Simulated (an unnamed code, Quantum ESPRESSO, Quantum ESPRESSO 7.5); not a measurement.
## Work function of Y(0001), 6 layers

How much energy does it take to lift an electron out of Y(0001), 6 layers, and how far do the settings matter?

Main program and level: Quantum ESPRESSO 7.5; plane-wave DFT, PBE, GBRV ultrasoft pseudopotentials (geometry and cross-check by the unnamed code with PAW datasets; geometry under PBE).

The experiments to compare with:

For Y (polycrystalline sample, no single face), “Anisotropic work function of elemental crystals” (2019, arxiv:1902.07811) quotes earlier work: work function, loosely compared (polycrystalline sample, no single face) 3.1 eV.

### Step 1. The structure

The cell holds 6 atoms: 6 Y. Its edges and angles: a = 3.650 Å, b = 3.650 Å, c = 30.335 Å, α = 90.0°, β = 90.0°, γ = 60.0°. It derives from Y. Vacuum lies along c.

As a file:

```
CELL_PARAMETERS angstrom
3.65000 0.00000 0.00000
1.82500 3.16099 0.00000
0.00000 0.00000 30.33537
ATOMIC_POSITIONS crystal
Y 0.66667 0.66667 0.26372
Y 0.00000 0.00000 0.35823
Y 0.66667 0.66667 0.45274
Y 0.00000 0.00000 0.54726
Y 0.66667 0.66667 0.64177
Y 0.00000 0.00000 0.73628
```

### Step 2. Relaxation with the unnamed code

A relaxation in the unnamed code fixes the structure of this slab for the runs on it.

Contents of input.yaml:

```yaml
crystal:
  lattice:
    - [3.65, 0.0, 0.0]
    - [1.825, 3.1609927238, 0.0]
    - [0.0, 0.0, 30.335375]
  atoms:
    - { symbol: "Y", position: [0.6666666667, 0.6666666667, 0.2637185135] }
    - { symbol: "Y", position: [0.0, 0.0, 0.3582311081] }
    - { symbol: "Y", position: [0.6666666667, 0.6666666667, 0.4527437027] }
    - { symbol: "Y", position: [0.0, 0.0, 0.5472562973] }
    - { symbol: "Y", position: [0.6666666667, 0.6666666667, 0.6417688919] }
    - { symbol: "Y", position: [0.0, 0.0, 0.7362814865] }
kpoints:
  mp_grid: { grid: [6, 6, 1] }
hamiltonian:
  xc: pbe
scf:
  occupations: { method: fermi_dirac, width: 0.1 }
  convergence: { dr2_threshold: 1.0e-08 }
efield:
  axis: 3
  dipole_correction: true
  ramp_position: 0.97
  ramp_width: 0.04
relax:
  f_tol: 0.01
  constraints: [{ sites: [2, 3] }]
output:
  write_potential: true
  write_density: true
  volumetric_format: npy
```

Command:

```console
> dft run input.yaml --threads 4 --pin off --max-ram 8192MiB --backend cpu --events-out ev --progress --plain --runs-dir out
```

Numbers of over 12 decimals in the logs are rounded to 6 here.

The program printed:

```text
Engine: dft, aarch64-unknown-linux-gnu
Pseudopotentials: kind: paw
Pseudopotential: Y, paw, valence charge 11, recommended cutoff 420 eV (normal), Y.paw
Functional definition: PBE
  parameter kappa = 0.804
  parameter beta = 0.066725
  exchange = pbe_x(kappa = kappa, mu = beta*pi^2/3)
  correlation = pbe_c(beta = beta)
Crystal: 6 atoms, lattice volume = 349.998 Å³
Basis set: ecut = 420 eV, 6737 PW (Γ), exchange–correlation on 50×50×432 points (8 copies of the dense FFT grid, shifted against one another)
Bands: 40, of which v1, the nominal top of the filled ones, is band 33 counted from 1 (32 counted from 0)
Symmetry: 6 space group operations
k-points: 7 of 36 (time reversal used)
Non-local potential: Y, projectors of the file, l = 0: 3, l = 1: 2, l = 2: 2, l = 3: 1
PAW form: soft (Blöchl's): semilocal exchange-correlation on the pseudo side does not see the compensation charge
PAW one-centre angular grid: Y, 590 points (default); XC on 64 Gauss nodes
Initial density: superposition of atomic densities (neutral atoms: chi_scale 0, normalization atom), corrected by the library's trained network
Initial wavefunctions: pseudopotential atomic-orbital guess
Functional: x = pbe(κ = 0.804, μ = 0.219515), c = pbe(β = 0.066725)
SCF iter   1: F=—  HF=-23090.789508 eV  |F-HF|=—  |Δ(HF+E_count)|=         —  Δρ=2.67e-3  dr2=6.15e-1  ethr=1.77e-3  p=-0.002 e·Å  D=-1.21e-3 V/Å  ΔV_dip=0.04 eV  dr2_dipole=5.64e-2  V_vac-E_F(+/−)=3.00/2.96 eV  ⟨swp⟩=8.1  Hψ=2604  notcnv=0
efield: sawtooth ramp at fractional position 0.9700 (set: `efield.ramp_position`, or a place that a band, a saddle search or an elastic batch's reference lends), width 0.0400; the density the first Hamiltonian is built on has a dipole p = -0.002 e·Å; the dipole correction subtracts the counter field D = -1.21e-3 V/Å, which shifts the + side's vacuum level by +0.04 eV against the − side's; the planar-averaged density in the ramp window peaks in size at 1.2e-4 e/Å³
automatic band count: the SCF goes on with 47 bands, as 40 were too few: the levels above may hold too much charge
preconditioner: auto → LDOS  [metal: Δε(μ)=0.031 eV  Ē_g=2.553 eV  σ=0.100 eV  W_gap=0.08  n_scr=48 (ndim 8)  ℏωp=8.4 eV  f_vac=0.375  D(μ)=13.17/eV (n_scr^D=126)  β→1.0]
SCF iter   2: F=—  HF=-23090.782569 eV  |F-HF|=—  |Δ(HF+E_count)|=   6.94e-3  Δρ=1.00e-3  dr2=1.64e-2  ethr=9.32e-4  p=-0.001 e·Å  D=-4.34e-4 V/Å  ΔV_dip=0.01 eV  dr2_dipole=5.40e-4  V_vac-E_F(+/−)=3.25/3.24 eV  ⟨swp⟩=1.7  Hψ=392  notcnv=0
SCF iter   3: F=—  HF=-23090.782433 eV  |F-HF|=—  |Δ(HF+E_count)|=   1.35e-4  Δρ=5.69e-4  dr2=8.18e-3  ethr=2.49e-5  p=-0.000 e·Å  D=-1.61e-4 V/Å  ΔV_dip=0.00 eV  dr2_dipole=1.19e-6  V_vac-E_F(+/−)=3.30/3.29 eV  ⟨swp⟩=2.1  Hψ=520  notcnv=0
SCF iter   4: F=—  HF=-23090.781802 eV  |F-HF|=—  |Δ(HF+E_count)|=   6.31e-4  Δρ=1.37e-4  dr2=2.27e-4  ethr=1.24e-5  p=-0.000 e·Å  D=-1.29e-4 V/Å  ΔV_dip=0.00 eV  dr2_dipole=4.57e-9  V_vac-E_F(+/−)=3.33/3.33 eV  ⟨swp⟩=1.9  Hψ=391  notcnv=0
SCF iter   5: F=—  HF=-23090.781823 eV  |F-HF|=—  |Δ(HF+E_count)|=   2.11e-5  Δρ=5.21e-5  dr2=3.18e-5  ethr=3.44e-7  p=-0.000 e·Å  D=-4.22e-5 V/Å  ΔV_dip=0.00 eV  dr2_dipole=5.21e-7  V_vac-E_F(+/−)=3.36/3.36 eV  ⟨swp⟩=2.0  Hψ=521  notcnv=0
SCF iter   6: F=—  HF=-23090.781821 eV  |F-HF|=—  |Δ(HF+E_count)|=   2.17e-6  Δρ=2.39e-5  dr2=1.97e-5  ethr=4.81e-8  p=-0.000 e·Å  D=-1.16e-5 V/Å  ΔV_dip=0.00 eV  dr2_dipole=1.05e-7  V_vac-E_F(+/−)=3.37/3.37 eV  ⟨swp⟩=2.9  Hψ=608  notcnv=0
SCF iter   7: F=—  HF=-23090.781816 eV  |F-HF|=—  |Δ(HF+E_count)|=   4.77e-6  Δρ=9.05e-6  dr2=1.10e-6  ethr=2.98e-8  p=0.000 e·Å  D=6.16e-7 V/Å  ΔV_dip=-0.00 eV  dr2_dipole=3.67e-9  V_vac-E_F(+/−)=3.37/3.37 eV  ⟨swp⟩=1.0  Hψ=329  notcnv=0
SCF iter   8: F=—  HF=-23090.782072 eV  |F-HF|=—  |Δ(HF+E_count)|=   2.56e-4  Δρ=3.27e-6  dr2=8.49e-8  ethr=1.67e-9  p=0.000 e·Å  D=4.52e-6 V/Å  ΔV_dip=-0.00 eV  dr2_dipole=4.59e-10  V_vac-E_F(+/−)=3.37/3.37 eV  ⟨swp⟩=2.3  Hψ=476  notcnv=0
SCF iter   9: F=—  HF=-23090.782072 eV  |F-HF|=—  |Δ(HF+E_count)|=   6.62e-9  Δρ=1.19e-6  dr2=2.54e-8  ethr=1.52e-11  p=0.000 e·Å  D=5.63e-6 V/Å  ΔV_dip=-0.00 eV  dr2_dipole=6.06e-12  V_vac-E_F(+/−)=3.37/3.37 eV  ⟨swp⟩=9.1  Hψ=2040  notcnv=0
SCF iter  10: F=-23090.782072 eV  HF=-23090.782072 eV  |F-HF|=3.30e-9  |Δ(HF+E_count)|=   1.07e-9  Δρ=4.79e-7  dr2=5.42e-9  ethr=1.52e-11  p=0.000 e·Å  D=5.98e-6 V/Å  ΔV_dip=-0.00 eV  dr2_dipole=2.63e-13  V_vac-E_F(+/−)=3.37/3.37 eV  ⟨swp⟩=8.1  Hψ=1682  notcnv=0
SCF 1 converged in 10 iterations: F = -23090.782072 eV  dr2 = 5.42e-9
  greatest PAW one-centre occupation: 0.994 electrons in one spin orbital (limit 2), on the Y atom at site 3 (counted from 0), in its partial waves of l = 0
relax step   1: F+E_penalty+E_count = -23090.78207235 eV  Δ(F+E_penalty+E_count) = +0.000e0 eV  max|allowed force component| = 1.772e-1 eV/Å  Δτ_max = 0.0000 Å  (10 SCF iters, accepted)
Bands: 47, of which v1, the nominal top of the filled ones, is band 33 counted from 1 (32 counted from 0)
Initial density: handed on by an earlier stage of this run
Initial wavefunctions: those handed on with the density
[...]
SCF iter   1: F=—  HF=-23090.828408 eV  |F-HF|=—  |Δ(HF+E_count)|=         —  Δρ=3.31e-3  dr2=4.51e-1  ethr=6.86e-4  p=0.000 e·Å  D=5.86e-6 V/Å  ΔV_dip=-0.00 eV  dr2_dipole=7.28e-10  V_vac-E_F(+/−)=3.40/3.40 eV  ⟨swp⟩=1.0  Hψ=1043  notcnv=0
efield: sawtooth ramp at fractional position 0.9700 (set: `efield.ramp_position`, or a place that a band, a saddle search or an elastic batch's reference lends), width 0.0400; the density the first Hamiltonian is built on has a dipole p = 0.000 e·Å; the dipole correction subtracts the counter field D = 5.86e-6 V/Å, which shifts the + side's vacuum level by -0.00 eV against the − side's; the planar-averaged density in the ramp window peaks in size at 4.3e-6 e/Å³
preconditioner: auto → LDOS  [metal: Δε(μ)=0.067 eV  Ē_g=2.583 eV  σ=0.100 eV  W_gap=0.16  n_scr=48 (ndim 8)  ℏωp=8.4 eV  f_vac=0.382  D(μ)=11.64/eV (n_scr^D=100)  β→1.0]
SCF iter   2: F=—  HF=-23090.802038 eV  |F-HF|=—  |Δ(HF+E_count)|=   2.64e-2  Δρ=1.45e-3  dr2=4.24e-2  ethr=6.83e-4  p=0.000 e·Å  D=1.51e-5 V/Å  ΔV_dip=-0.00 eV  dr2_dipole=9.15e-6  V_vac-E_F(+/−)=3.30/3.31 eV  ⟨swp⟩=2.1  Hψ=361  notcnv=0
SCF iter   3: F=—  HF=-23090.798909 eV  |F-HF|=—  |Δ(HF+E_count)|=   3.13e-3  Δρ=5.19e-4  dr2=5.73e-3  ethr=6.42e-5  p=-0.000 e·Å  D=-1.49e-5 V/Å  ΔV_dip=0.00 eV  dr2_dipole=3.80e-7  V_vac-E_F(+/−)=3.34/3.34 eV  ⟨swp⟩=2.3  Hψ=486  notcnv=0
SCF iter   4: F=—  HF=-23090.798643 eV  |F-HF|=—  |Δ(HF+E_count)|=   2.67e-4  Δρ=1.91e-4  dr2=4.57e-4  ethr=8.68e-6  p=-0.000 e·Å  D=-1.87e-6 V/Å  ΔV_dip=0.00 eV  dr2_dipole=6.79e-9  V_vac-E_F(+/−)=3.34/3.34 eV  ⟨swp⟩=1.6  Hψ=361  notcnv=0
SCF iter   5: F=—  HF=-23090.798631 eV  |F-HF|=—  |Δ(HF+E_count)|=   1.15e-5  Δρ=4.87e-5  dr2=2.03e-5  ethr=6.92e-7  p=-0.000 e·Å  D=-5.95e-7 V/Å  ΔV_dip=0.00 eV  dr2_dipole=2.94e-10  V_vac-E_F(+/−)=3.35/3.35 eV  ⟨swp⟩=1.6  Hψ=395  notcnv=0
SCF iter   6: F=—  HF=-23090.798639 eV  |F-HF|=—  |Δ(HF+E_count)|=   7.46e-6  Δρ=1.56e-5  dr2=2.36e-6  ethr=3.08e-8  p=0.000 e·Å  D=2.65e-6 V/Å  ΔV_dip=-0.00 eV  dr2_dipole=2.69e-9  V_vac-E_F(+/−)=3.35/3.35 eV  ⟨swp⟩=2.7  Hψ=515  notcnv=0
SCF iter   7: F=—  HF=-23090.798885 eV  |F-HF|=—  |Δ(HF+E_count)|=   2.46e-4  Δρ=5.78e-6  dr2=5.91e-7  ethr=3.57e-9  p=0.000 e·Å  D=3.99e-6 V/Å  ΔV_dip=-0.00 eV  dr2_dipole=3.07e-11  V_vac-E_F(+/−)=3.35/3.36 eV  ⟨swp⟩=2.0  Hψ=476  notcnv=0
SCF iter   8: F=—  HF=-23090.798885 eV  |F-HF|=—  |Δ(HF+E_count)|=   9.32e-8  Δρ=2.46e-6  dr2=1.74e-7  ethr=8.96e-10  p=0.000 e·Å  D=4.88e-6 V/Å  ΔV_dip=-0.00 eV  dr2_dipole=2.21e-11  V_vac-E_F(+/−)=3.36/3.36 eV  ⟨swp⟩=2.6  Hψ=499  notcnv=0
SCF iter   9: F=—  HF=-23090.798885 eV  |F-HF|=—  |Δ(HF+E_count)|=   1.78e-9  Δρ=9.73e-7  dr2=1.36e-8  ethr=2.63e-10  p=0.000 e·Å  D=5.05e-6 V/Å  ΔV_dip=-0.00 eV  dr2_dipole=4.23e-13  V_vac-E_F(+/−)=3.36/3.36 eV  ⟨swp⟩=1.9  Hψ=396  notcnv=0
SCF iter  10: F=-23090.798885 eV  HF=-23090.798885 eV  |F-HF|=1.39e-9  |Δ(HF+E_count)|=  8.04e-10  Δρ=2.74e-7  dr2=2.39e-9  ethr=1.52e-11  p=0.000 e·Å  D=5.15e-6 V/Å  ΔV_dip=-0.00 eV  dr2_dipole=4.55e-13  V_vac-E_F(+/−)=3.36/3.36 eV  ⟨swp⟩=8.1  Hψ=1707  notcnv=0
SCF 2 converged in 10 iterations: F = -23090.798885 eV  dr2 = 2.39e-9
  greatest PAW one-centre occupation: 0.994 electrons in one spin orbital (limit 2), on the Y atom at site 2 (counted from 0), in its partial waves of l = 0
relax step   2: F+E_penalty+E_count = -23090.79888461 eV  Δ(F+E_penalty+E_count) = -1.681e-2 eV  max|allowed force component| = 4.908e-3 eV/Å  Δτ_max = 0.0872 Å  (10 SCF iters, accepted)
NSCF: frozen V_eff on 7 k-points
the band table was solved once a step of the walk had ended and its energy, with any forces and stress, was formed, with the checks that follow a solve (1472 applications of the Hamiltonian). They found nothing against the state; the energy, forces and stress were not computed again (output.eigenvalues in the input reference)
WARN: The output density's exchange-correlation potential varies sharply where the density is thin. Do not read a vacuum level from v_tot or v_xc, or from such a field of the output density. On a cell that repeats whose density bears no net charge and no dipole along the vacuum's axis use v_es (v_loc + v_h of the components); under efield.dipole_correction with no amplitude use v_es + v_field, which holds any externa [...]
SCF converged after 10 iterations
Free energy (F): -23090.798885 eV
Harris-Foulkes:  -23090.798885 eV  (|F-HF|=1.39e-9)
Internal energy: -23090.389751 eV  (E = F + TS)
E sigma→0 (E₀):  -23090.594318 eV
Entropy (-TS):   -0.409134 eV (-68.189 meV/atom)
Fermi energy:    3.918023 eV
Dipole field:    D = 0.000004 V/Å  (p = 0.000009 e·Å, saw-weighted, corrected)
Work function:   Φ+ = 3.3564 eV   Φ− = 3.3566 eV
Levels:          The Fermi level and band energies are counted from a zero that moves with the ramp; work functions are not
--- Per-component energies (eV) ---
  E_band       = -1093.766303
  E_kinetic    = 1824.525357
  E_local      = -37584.767130  (includes V_loc(G=0)·N_el)
  E_nonlocal   = 301.223964
  E_hartree    = 17936.537072
  E_xc         = -1035.319022
  E_vxc        = -1188.128976  (∫ρ·V_xc dr)
  E_paw        = -16952.168870  (= ΣΔE_a)
  E_vpaw       = -319.688646  (= ΣTr[D̂ρ^β])
  E_aug_tail   = 0.000020  (compensation charges beyond the density's cutoff)
  E_efield     = 0.000000  (sawtooth field / dipole correction)
  E_vefield    = -0.000089  (∫n·V_field dr)
  E_ewald      = 12419.578859
  E_smearing   = -0.409134  (= −TS)
  E_closure    = 0.000000  (closes the sum)
  Σ components = -23090.798885   (vs F -23090.798885, Δ=0.00e0)
--- Forces (eV/Å), atoms counted from 1 ---
  atom   1  Y      0.00000000     0.00000000    -0.00456433
  atom   2  Y      0.00000000    -0.00000000     0.00490828
  atom   3  Y     -0.00000000     0.00000000     0.04763052
  atom   4  Y      0.00000000    -0.00000000    -0.04762868
  atom   5  Y     -0.00000000     0.00000000    -0.00490696
  atom   6  Y      0.00000000    -0.00000000     0.00456121
  max |Σ_I F_I| component: 3.83e-8 eV/Å
--- Band table (eV; the first three rows and the last of 7) ---
  k-point 0: bands = [... 29 lower, 1.9773, 4.0706, 4.0880, 4.6920, 4.7144, 5.0890, 5.4425, 5.4425, ... 10 higher]
  k-point 1: bands = [... 29 lower, 2.4870, 4.0152, 4.0695, 4.2202, 4.2937, 4.7542, 4.7890, 4.8346, ... 10 higher]
  k-point 2: bands = [... 29 lower, 3.0581, 3.4982, 3.6280, 3.7479, 3.9662, 4.0983, 4.2927, 4.2992, ... 10 higher]
  k-point 6: bands = [... 29 lower, 3.4263, 3.4408, 3.5014, 3.5277, 3.8462, 3.8462, 4.2954, 4.2954, ... 10 higher]
--- Relaxed structure (2 steps of the walk, 2 accepted, 0 SCFs on fresh bases) ---
  F+E_penalty+E_count = -23090.79888461 eV   max|allowed force component| = 4.908e-3 eV/Å
  atoms:
    - { symbol: Y, position: [0.666667, 0.666667, 0.266594] }
    - { symbol: Y, position: [0, 0, 0.358019] }
    - { symbol: Y, position: [0.666667, 0.666667, 0.452744] }
    - { symbol: Y, position: [0.0, 0.0, 0.547256] }
    - { symbol: Y, position: [0.666667, 0.666667, 0.641981] }
    - { symbol: Y, position: [0, 0, 0.733406] }
```

It took 6.1 s on 4 threads of Arm Neoverse V2, shared host; peak memory 0.67 GiB.

Relaxation path:

```csv
step,energy less that of the first step (eV),largest force component (eV/Å)
1,0.0000,0.1772
2,-0.0168,0.0049
```

The atoms that moved most (Å):

```csv
atom,dx,dy,dz,length
Y1,0.000,0.000,0.087,0.087
Y6,0.000,0.000,-0.087,0.087
Y5,0.000,0.000,0.006,0.006
Y2,0.000,0.000,-0.006,0.006
```

Final coordinates:

```xyz
6
Lattice="3.6500 0.0000 0.0000 1.8250 3.1610 0.0000 0.0000 0.0000 30.3354" Properties=species:S:1:pos:R:3
Y     3.6500    2.1073    8.0872
Y     0.0000    0.0000   10.8606
Y     3.6500    2.1073   13.7342
Y     0.0000    0.0000   16.6012
Y     3.6500    2.1073   19.4747
Y     0.0000    0.0000   22.2482
```

The relaxation lowers the energy by 3 meV an atom. Held were the atoms numbered 3 and 4; the forces quoted are those on the free ones.

Numbers from this step:

- free energy: -23090.7989 eV
- energy at zero smearing: -23090.5943 eV
- smearing term TS: 0.4091 eV
- Fermi energy: 3.918 eV
- symmetry operations: 6
- work function of the upper face: 3.356 eV
- work function of the lower face: 3.357 eV
- dipole along the normal: 8.63e-6 e·Å

[end of part 1 of 5]

[Logs are printed without paths, hosts, clocks, repeated set-up lines and the standing remarks that a program may print on its own settings, such as how far it seeks lower states.]

[Hosts, paths, dates, database ids (printed as entryN), source tags and the programs' standing remarks are cut or masked in the printed files.]

[Maps of the electrostatic potential energy from the unnamed code leave out the sawtooth potential of an applied field or a dipole correction, so their vacuum need not be flat; planar profiles and work functions include it.]
